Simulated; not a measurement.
## Lattice dynamics of SmZn (Pm-3m)

How does SmZn (Pm-3m) vibrate, and is this structure a minimum?

Calculated with an electronic-structure code; DFT PBEsol, scalar-relativistic, plane waves, PAW.

In doubt: a part-filled 4f shell, where there is one, can sit in one of many states (steps 2, 3, 4, 6, 7), so energies may not be the lowest and differences between runs may mislead; derivatives with an open 4f shell can jump between states (steps 2, 3, 4, 6, 7), which bears on forces and vibrations; warnings of the run leave room for a lower electronic state (step 3), so energies may not be the lowest and differences between runs may mislead.

## 1. Starting point

It takes space group Pm-3m (No. 221, cubic). The conventional cell has a = 3.622 Å, b = 3.622 Å, c = 3.622 Å, α = 90.00°, β = 90.00°, γ = 90.00°. Nearest to Sm lie 8 Zn at 3.14 Å. Nearest to Zn lie 8 Sm at 3.14 Å. Farther neighbours are not listed.

## 2. A magnetic order at the starting cell, 2 atoms

Phonons depend on the magnetic state, so simple orders are compared first, at the starting cell. This run starts ferromagnetic.

Input file input.yaml:

```yaml
crystal:
  lattice:
    - [3.622, 0.0, 0.0]
    - [0.0, 3.622, 0.0]
    - [0.0, 0.0, 3.622]
  atoms:
    - { symbol: Sm, position: [0.0, 0.0, 0.0], spin: 5.0 }
    - { symbol: Zn, position: [0.5, 0.5, 0.5] }
kpoints:
  mp_grid: { grid: [8, 8, 8] }
hamiltonian:
  xc: pbesol
scf:
  occupations: { method: gaussian, width: 0.05 }
  max_iter: 100
output:
  forces: true
  stress: true
  eigenvalues: true
  populations: true
magnetization:
  spin_polarized: true
```

Command:

```bash
$ dft run input.yaml --threads 8 --pin off --max-ram 14336MiB --backend cpu --events-out ev --progress --plain --runs-dir out
```

Numbers of over 12 decimals in the logs are rounded to 6 here.

The program printed:

```text
[...]
k-point 2 ↑: bands = [... 10 lower, 10.8612, 11.2554, 11.3039, 11.3083, 11.3083, 11.3872, 11.4981, 11.4981, ... 4 higher]
  k-point 34 ↓: bands = [... 10 lower, 10.0324, 10.0324, 10.5639, 15.1531, 15.1531, 15.1531, 15.2106, 15.2106, ... 4 higher]
--- Löwdin populations: 2 sites ---
  site symbol       q [e]    m [muB]
     0     Sm     16.9122     5.9900
     1     Zn     10.8973    -0.0035
  spilling = 0.006805 (of n_electrons = 28.000000)
[key lines of the parts left out:]
SCF converged after 18 iterations
Magnetization: 6.0169 μB (17.0084 up, 10.9916 down)
Free energy (F): -11426.173009 eV
Fermi energy:    11.583515 eV
P = ⅓ Tr σ = -0.1743 GPa (-1.743 kbar)
```

It took 7.4 s on 8 threads of Intel Xeon Platinum 8259CL at 2.50GHz (Skylake/Cascade Lake), shared host; peak memory 0.47 GiB.

Numbers from this step:

```
magnetization          : 6.017 μB
absolute magnetization : 6.018 μB
site moments           : 5.670, 0.06149 μB
pressure               : -0.1743 GPa
volume per atom        : 23.76 Å³
gap on the k-mesh      : 0 eV
```

The cell carries a net spin moment of 6.02 μB and an absolute one of 6.02 μB.

## 3. A magnetic order at the starting cell, 4 atoms

Phonons depend on the magnetic state, so simple orders are compared first, at the starting cell. This run starts antiferromagnetic, q = (0.5, 0.5, 0.5).

System of this step: SmZn (Pm-3m). Symmetry: Pm-3m, No. 221, cubic system. Conventional cell: a = 3.622 Å, b = 3.622 Å, c = 3.622 Å, α = 90.00°, β = 90.00°, γ = 90.00°. Nearest to Sm lie 8 Zn at 3.14 Å. Zn has 8 Sm at 3.14 Å nearest. Farther neighbours are not listed.

input.yaml, the sections that differ from step 2:

```yaml
crystal:
  lattice:
    - [3.622, 3.622, 0.0]
    - [3.622, 0.0, 3.622]
    - [3.622, 0.0, -3.622]
  atoms:
    - { symbol: Sm, position: [0.0, 0.0, 0.0], spin: 5.0 }
    - { symbol: Sm, position: [0.0, 0.5, 0.5], spin: -5.0 }
    - { symbol: Zn, position: [0.5, 0.25, 0.75] }
    - { symbol: Zn, position: [0.5, 0.75, 0.25] }
# kpoints, hamiltonian, scf, output, magnetization: as in step 2
```

The program printed:

```text
Warning: where an SCF of this run starts from atoms to list the orders of its open shells, Sm (site 0, from 0) starts with 5.22 μB on its 4f shell, in the place of the 5.00 μB that the deck gives it: an open f shell starts with all that it can hold by Hund's first rule. To start from spheres of the given moment, type scf.initial_density.shell_occupations: []
[...]
k-point 28 ↓: bands = [... 24 lower, 11.3310, 11.3310, 11.4334, 11.4334, 11.5653, 12.6912, 12.6912, 13.0819, ... 10 higher]
--- Löwdin populations: 4 sites ---
  site symbol       q [e]    m [muB]
     0     Sm     16.9048     5.9068
     1     Sm     16.9049    -5.9068
     2     Zn     10.8976     0.0000
     3     Zn     10.8976     0.0000
  spilling = 0.007054 (of n_electrons = 56.000000)
[key lines of the parts left out:]
SCF converged after 21 iterations
Magnetization: -0.0001 μB (28.0000 up, 28.0000 down)
Free energy (F): -22852.310378 eV
Fermi energy:    11.559569 eV
P = ⅓ Tr σ = -0.0561 GPa (-0.561 kbar)
```

Elapsed: 10 s, on 8 threads; peak memory 0.69 GiB.

The cell carries a net spin moment of 0.00 μB and an absolute one of 11.50 μB, so the moments cancel.

## 4. A magnetic order at the starting cell, 4 atoms (run 2)

Phonons depend on the magnetic state, so simple orders are compared first, at the starting cell. This run starts antiferromagnetic, q = (0, 0, 0.5).

input.yaml, the sections that differ from step 3:

```yaml
crystal:
  lattice:
    - [3.622, 0.0, 0.0]
    - [0.0, 3.622, 0.0]
    - [0.0, 0.0, 7.244]
  atoms:
    - { symbol: Sm, position: [0.0, 0.0, 0.0], spin: 5.0 }
    - { symbol: Sm, position: [0.0, 0.0, 0.5], spin: -5.0 }
    - { symbol: Zn, position: [0.5, 0.5, 0.25] }
    - { symbol: Zn, position: [0.5, 0.5, 0.75] }
kpoints:
  mp_grid: { grid: [8, 8, 4] }
# hamiltonian, scf, output, magnetization: as in step 3
```

The program printed:

```text
[...]
Crystal: 4 atoms, lattice volume = 95.033 Å³
Basis set: ecut = 420 eV, 1841 PW (Γ), exchange–correlation on 50×50×100 points (8 copies of the dense FFT grid, shifted against one another)
Bands: 42, of which v1, the nominal top of the filled ones, is band 28 counted from 1 (27 counted from 0)
[...]
k-point 44 ↓: bands = [... 24 lower, 11.0343, 11.2360, 11.2360, 11.3857, 11.6112, 11.7118, 11.7118, 13.3247, ... 10 higher]
--- Löwdin populations: 4 sites ---
  site symbol       q [e]    m [muB]
     0     Sm     16.9074     6.0138
     1     Sm     16.9074    -6.0138
     2     Zn     10.8995     0.0000
     3     Zn     10.8995     0.0000
  spilling = 0.006895 (of n_electrons = 56.000000)
[key lines of the parts left out:]
SCF converged after 22 iterations
Magnetization: -0.0000 μB (28.0000 up, 28.0000 down)
Free energy (F): -22852.378188 eV
Fermi energy:    11.571590 eV
P = ⅓ Tr σ = -0.2061 GPa (-2.061 kbar)
```

Elapsed: 12 s, on 8 threads; peak memory 0.76 GiB; 84 s of CPU time.

The cell carries a net spin moment of 0.00 μB and an absolute one of 11.90 μB, so the moments cancel.

## 5. The orders compared

An antiferromagnetic start is carried into the relaxation if it ends more than 3 meV per atom below the ferromagnetic start.

This step gave:

- start carried on: antiferromagnetic, q = (0, 0, 0.5)

Orders, by row:

| starting order | atoms | energy from the first start (meV/atom) | largest moment (μB) | gap on mesh (eV) | net moment of the cell (μB) | order kept |
| --- | --- | --- | --- | --- | --- | --- |
| ferromagnetic | 2 | 0 | 5.67 | 0 | 6.02 | yes |
| antiferromagnetic, q = (0.5, 0.5, 0.5) | 4 | 7.4 | 5.61 | 0 | 0 | yes |
| antiferromagnetic, q = (0, 0, 0.5) | 4 | -9.8 | 5.66 | 0 | 0 | yes |

The start carried on is the antiferromagnetic, q = (0, 0, 0.5) one.

## 6. Relaxation

Harmonic phonons are second derivatives at a point where the forces vanish, and they are wanted at zero stress, so atoms and cell are relaxed first.

input.yaml, the sections that differ from step 4:

```yaml
crystal:
  lattice:
    - [3.622, 0.0, 0.0]
    - [0.0, 3.622, 0.0]
    - [0.0, 0.0, 7.244]
  atoms:
    - { symbol: Sm, position: [0.0, 0.0, 0.0], spin: 6.23 }
    - { symbol: Sm, position: [0.0, 0.0, 0.5], spin: -6.23 }
    - { symbol: Zn, position: [0.5, 0.5, 0.25] }
    - { symbol: Zn, position: [0.5, 0.5, 0.75] }
kpoints:
  mp_grid: { grid: [12, 12, 6] }
scf:
  occupations: { method: gaussian, width: 0.1 }
relax:
  adjacent_minimum: "off"
  f_tol: 0.005
  max_steps: 80
  cell: { stress_tol: 0.05 }
# hamiltonian, output, magnetization: as in step 4
```

The program printed:

```text
[...]
Crystal: 4 atoms, lattice volume = 95.033 Å³
Basis set: ecut = 420 eV, 1841 PW (Γ), exchange–correlation on 50×50×100 points (8 copies of the dense FFT grid, shifted against one another)
Bands: 42, of which v1, the nominal top of the filled ones, is band 28 counted from 1 (27 counted from 0)
Symmetry: 16 space group operations
[...]
k-points: 112 of 864
[...]
Starting moments: Σ|m| = 12.46 μB on 2 of 4 sites
[...]
SCF iter   1: F=—  HF=-22851.731832 eV  |F-HF|=—  |Δ(HF+E_count)|=         —  Δρ=2.92e-2 (↑2.92e-2 ↓2.92e-2)  dr2=2.41e0  dr2_m=1.69e-1  M=0.000 μB ∫|m|=11.781 μB  β_m=0.30  ethr=3.10e-3  ⟨swp⟩=6.0  Hψ=20172  notcnv=0
[...]
SCF iter  13: F=-22852.409887 eV  HF=-22852.409887 eV  |F-HF|=3.46e-8  |Δ(HF+E_count)|=   1.50e-9  Δρ=4.38e-6 (↑4.38e-6 ↓4.38e-6)  dr2=3.43e-8  dr2_m=8.45e-9  M=0.000 μB ∫|m|=11.883 μB  ethr=2.76e-11  ⟨swp⟩=10.7  Hψ=24767  notcnv=0
SCF 1 converged in 13 iterations: F = -22852.409887 eV  dr2 = 3.43e-8
[...]
relax step   1: F+E_penalty+E_count = -22852.40988720 eV  Δ(F+E_penalty+E_count) = +0.000e0 eV  max|allowed force component| = 1.262e-29 eV/Å  Δτ_max = 0.0000 Å  P = -0.063 GPa  Ω = 95.033 Å³  (13 SCF iters, dr2 threshold 1.00e-7 eV, accepted)
Crystal: 4 atoms, lattice volume = 94.887 Å³
[...]
Starting moments: Σ|m| = 12.46 μB on 2 of 4 sites; this step starts from the density that it was given
[...]
iter 1 solved again at ethr=2.35e-7 eV; its pass at ethr=3.10e-3 eV (dr2=1.32e-4 eV) is discarded
[...]
SCF iter   8: F=-22852.411068 eV  HF=-22852.411068 eV  |F-HF|=2.38e-8  |Δ(HF+E_count)|=   8.38e-9  Δρ=3.24e-6 (↑3.24e-6 ↓3.24e-6)  dr2=2.34e-8  dr2_m=4.38e-9  M=0.000 μB ∫|m|=11.888 μB  ethr=3.69e-11  ⟨swp⟩=2.3  Hψ=15998  notcnv=0
SCF 2 converged in 8 iterations: F = -22852.411068 eV  dr2 = 2.34e-8
relax step   2: F+E_penalty+E_count = -22852.41106836 eV  Δ(F+E_penalty+E_count) = -1.181e-3 eV  max|allowed force component| = 1.257e-29 eV/Å  Δτ_max = 0.0000 Å  P = +0.002 GPa  Ω = 94.887 Å³  energy of the carried Pulay correction = +5.536e-5 eV  (8 SCF iters, dr2 threshold 1.72e-7 eV, accepted)
Crystal: 4 atoms, lattice volume = 94.904 Å³
[...]
SCF iter   6: F=-22852.411544 eV  HF=-22852.411544 eV  |F-HF|=7.98e-8  |Δ(HF+E_count)|=   5.60e-8  Δρ=6.08e-6 (↑6.08e-6 ↓6.08e-6)  dr2=8.15e-8  dr2_m=1.43e-8  M=0.000 μB ∫|m|=11.897 μB  ethr=1.46e-10  ⟨swp⟩=3.9  Hψ=18685  notcnv=0
SCF 3 converged in 6 iterations: F = -22852.411544 eV  dr2 = 8.15e-8
relax step   3: F+E_penalty+E_count = -22852.41154362 eV  Δ(F+E_penalty+E_count) = -4.753e-4 eV  max|allowed force component| = 8.342e-29 eV/Å  Δτ_max = 0.0000 Å  P = -0.013 GPa  Ω = 94.904 Å³  energy of the carried Pulay correction = +4.832e-5 eV  (6 SCF iters, dr2 threshold 8.17e-8 eV, accepted)
[...]
SCF iter   9: F=-22852.411471 eV  HF=-22852.411471 eV  |F-HF|=2.18e-11  |Δ(HF+E_count)|=  7.28e-12  Δρ=1.12e-7 (↑1.12e-7 ↓1.12e-7)  dr2=2.35e-11  dr2_m=5.50e-12  M=0.000 μB ∫|m|=11.897 μB  ethr=1.00e-12  ⟨swp⟩=3.0  Hψ=15323  notcnv=0
SCF 4 converged in 9 iterations: F = -22852.411471 eV  dr2 = 2.35e-11
relax step   4: F+E_penalty+E_count = -22852.41147115 eV  Δ(F+E_penalty+E_count) = +7.248e-5 eV  max|allowed force component| = 3.944e-29 eV/Å  Δτ_max = 0.0000 Å  P = -0.012 GPa  Ω = 94.904 Å³  stress off target by 1.32e-2 GPa  SCF on the basis re-selected at this cell (its energy is not comparable with the rows above)  (9 SCF iters)
basis re-selected at this cell: Δ(F+E_penalty+E_count) = +7.248e-5 eV, ΔP = +0.001 GPa vs the last step (what re-selecting the basis moved, of the pressure what is left beyond the Pulay correction that the steps carried, after the strain that the cell walked since its last selection, with what the two solves' SCF thresholds leave and, on support functions, any second-order correction that the steps lacked; it is no m [...]
SCF converged after 9 iterations
Magnetization: 0.0000 μB (28.0000 up, 28.0000 down)
Absolute magnetization: 11.9072 μB (∫|ρ↑−ρ↓|, with the PAW one-centre terms)
[...]
Per-site moments (μB) at R_I (Å): [(5.660553, 1.293398), (-5.660553, 1.293398), (8.464542910676576e-16, 1.293398), (-9.196217576783463e-16, 1.293398)]
Free energy (F): -22852.411471 eV
[...]
Internal energy: -22852.332396 eV  (E = F + TS)
E sigma→0 (E₀):  -22852.371934 eV
Entropy (-TS):   -0.079075 eV (-19.769 meV/atom)
Fermi energy:    11.599162 eV
[...]
--- Stress (GPa, compression-positive) ---
       -0.013240       0.000000      -0.000000
        0.000000      -0.013240       0.000000
       -0.000000       0.000000      -0.010588
  P = ⅓ Tr σ = -0.0124 GPa (-0.124 kbar)
--- Band table (eV; the first three rows and the last of 224) ---
  k-point 0 ↑: bands = [... 24 lower, 11.3215, 11.4353, 11.5193, 11.5193, 11.6969, 11.9364, 12.7460, 13.4859, ... 10 higher]
  k-point 1 ↑: bands = [... 24 lower, 11.3176, 11.4337, 11.5179, 11.5179, 11.7079, 11.9314, 12.7248, 13.5817, ... 10 higher]
  k-point 2 ↑: bands = [... 24 lower, 11.3136, 11.4306, 11.5154, 11.5154, 11.7306, 11.8038, 12.6819, 13.8346, ... 10 higher]
  k-point 111 ↓: bands = [... 24 lower, 11.0463, 11.2741, 11.2741, 11.3927, 11.6347, 11.7429, 11.7429, 13.2734, ... 10 higher]
--- Relaxed structure (3 steps of the walk, 3 accepted, 1 SCFs on fresh bases) ---
  F+E_penalty+E_count = -22852.41147115 eV   max|allowed force component| = 3.944e-29 eV/Å   (the final SCF, on the basis selected at the relaxed cell)
  cell:  # Å, volume = 94.9040 Å³
    - [3.600625, 0.0, 0.0]
    - [0.0, 3.600625, 0.0]
    - [0.0, 0.0, 7.320300]
  atoms:
    - { symbol: Sm, position: [0, 0.0, 0.0] }
    - { symbol: Sm, position: [0, 0.0, 0.5] }
    - { symbol: Zn, position: [0.500000, 0.500000, 0.25] }
    - { symbol: Zn, position: [0.500000, 0.500000, 0.75] }
--- Löwdin populations: 4 sites ---
  site symbol       q [e]    m [muB]
     0     Sm     16.9070     6.0140
     1     Sm     16.9070    -6.0140
     2     Zn     10.8988    -0.0000
     3     Zn     10.8988    -0.0000
  spilling = 0.006934 (of n_electrons = 56.000000)
```

The job ended after 29 s (8 threads; peak memory 1.1 GiB).

Step by step:

| step | energy less that of the first step (eV) | largest force component (eV/Å) | pressure (GPa) | volume (Å³) |
| --- | --- | --- | --- | --- |
| 1 | 0.0000 | 0.0000 | -0.06 | 95.03 |
| 2 | -0.0012 | 0.0000 | 0.00 | 94.89 |
| 3 | -0.0017 | 0.0000 | -0.01 | 94.90 |
| 4* | -0.0016 | 0.0000 | -0.01 | 94.90 |

Relaxation steps marked * repeat the geometry before them on a plane-wave basis chosen anew for their cell, so energy and pressure can jump there.

Forces are held to the 16 operations that the run works with; a distortion that breaks them can't arise in this run.

| cell as run | before | after | change |
| --- | --- | --- | --- |
| a (Å) | 3.622 | 3.601 | -0.6 % |
| b (Å) | 3.622 | 3.601 | -0.6 % |
| c (Å) | 7.244 | 7.320 | +1.1 % |
| volume (Å³/atom) | 23.76 | 23.73 | -0.1 % |

The relaxed structure:

```xyz
4
Lattice="3.6006 0.0000 0.0000 0.0000 3.6006 0.0000 0.0000 0.0000 7.3203" Properties=species:S:1:pos:R:3 pbc="T T T"
Sm    0.0000    0.0000    0.0000
Sm    0.0000    0.0000    3.6601
Zn    1.8003    1.8003    1.8301
Zn    1.8003    1.8003    5.4902
```

Numbers from this step:

```yaml
absolute_magnetization: 11.91 μB
site_moments: 5.661, -5.661, 8.46e-16, -9.20e-16 μB
pressure: -0.01236 GPa
volume_per_atom: 23.73 Å³
```

In this step the volume went from 23.76 to 23.73 Å³/atom.

## 7. Relaxing to small forces for the phonons

Phonons need a cell at rest on their own settings, so the relaxation is repeated with tight tolerances on forces and stress on the k mesh and occupations of the first response run.

input.yaml, the sections that differ from step 6:

```yaml
crystal:
  lattice:
    - [3.600624947, 0.0, 0.0]
    - [0.0, 3.600624947, 0.0]
    - [0.0, 0.0, 7.320299856]
  atoms:
    - { symbol: Sm, position: [0.0, 0.0, 0.0], spin: 6.23 }
    - { symbol: Sm, position: [0.0, 0.0, 0.5], spin: -6.23 }
    - { symbol: Zn, position: [0.5, 0.5, 0.25] }
    - { symbol: Zn, position: [0.5, 0.5, 0.75] }
scf:
  occupations: { method: gaussian, width: 0.15 }
relax:
  adjacent_minimum: "off"
  f_tol: 0.001
  max_steps: 60
  cell: { stress_tol: 0.01 }
# kpoints, hamiltonian, output, magnetization: as in step 6
```

The program printed:

```text
[...]
Crystal: 4 atoms, lattice volume = 94.904 Å³
Basis set: ecut = 420 eV, 1841 PW (Γ), exchange–correlation on 50×50×100 points (8 copies of the dense FFT grid, shifted against one another)
Bands: 42, of which v1, the nominal top of the filled ones, is band 28 counted from 1 (27 counted from 0)
[...]
- { symbol: Sm, position: [0, 0, 0.5] }
    - { symbol: Zn, position: [0.500000, 0.500000, 0.25] }
    - { symbol: Zn, position: [0.500000, 0.500000, 0.75] }
--- Löwdin populations: 4 sites ---
  site symbol       q [e]    m [muB]
     0     Sm     16.9060     6.0090
     1     Sm     16.9060    -6.0090
     2     Zn     10.8996    -0.0000
     3     Zn     10.8996    -0.0000
  spilling = 0.006943 (of n_electrons = 56.000000)
[key lines of the parts left out:]
SCF converged after 10 iterations
Magnetization: 0.0000 μB (28.0000 up, 28.0000 down)
Free energy (F): -22852.459483 eV
Fermi energy:    11.573814 eV
P = ⅓ Tr σ = -0.0007 GPa (-0.007 kbar)
```

It took 33 s on 8 threads; peak memory 1.1 GiB.

Little changed from the start: no atom moved by 0.005 Å and no cell edge by 0.1 %.

Numbers from this step:

- absolute magnetization: 11.90 μB
- site moments: 5.659, -5.659, 9.84e-16, -1.05e-15 μB
- pressure: -7.48e-4 GPa
- volume per atom: 23.76 Å³

The forces vanish by symmetry and the pressure is -0.001 GPa, within the tolerances set. The cell now holds 23.76 Å³/atom. Within 0.01 Å the structure now has space group P4/mmm, not the Pm-3m of the start.

(Part 1 of 2 ends here.)

[Logs are printed without paths, hosts, clocks, repeated set-up lines and the standing remarks that a program may print on its own settings, such as how far it seeks lower states.]

[Hosts, paths, dates, database ids (printed as entryN), source tags and the programs' standing remarks are cut or masked in the printed files.]
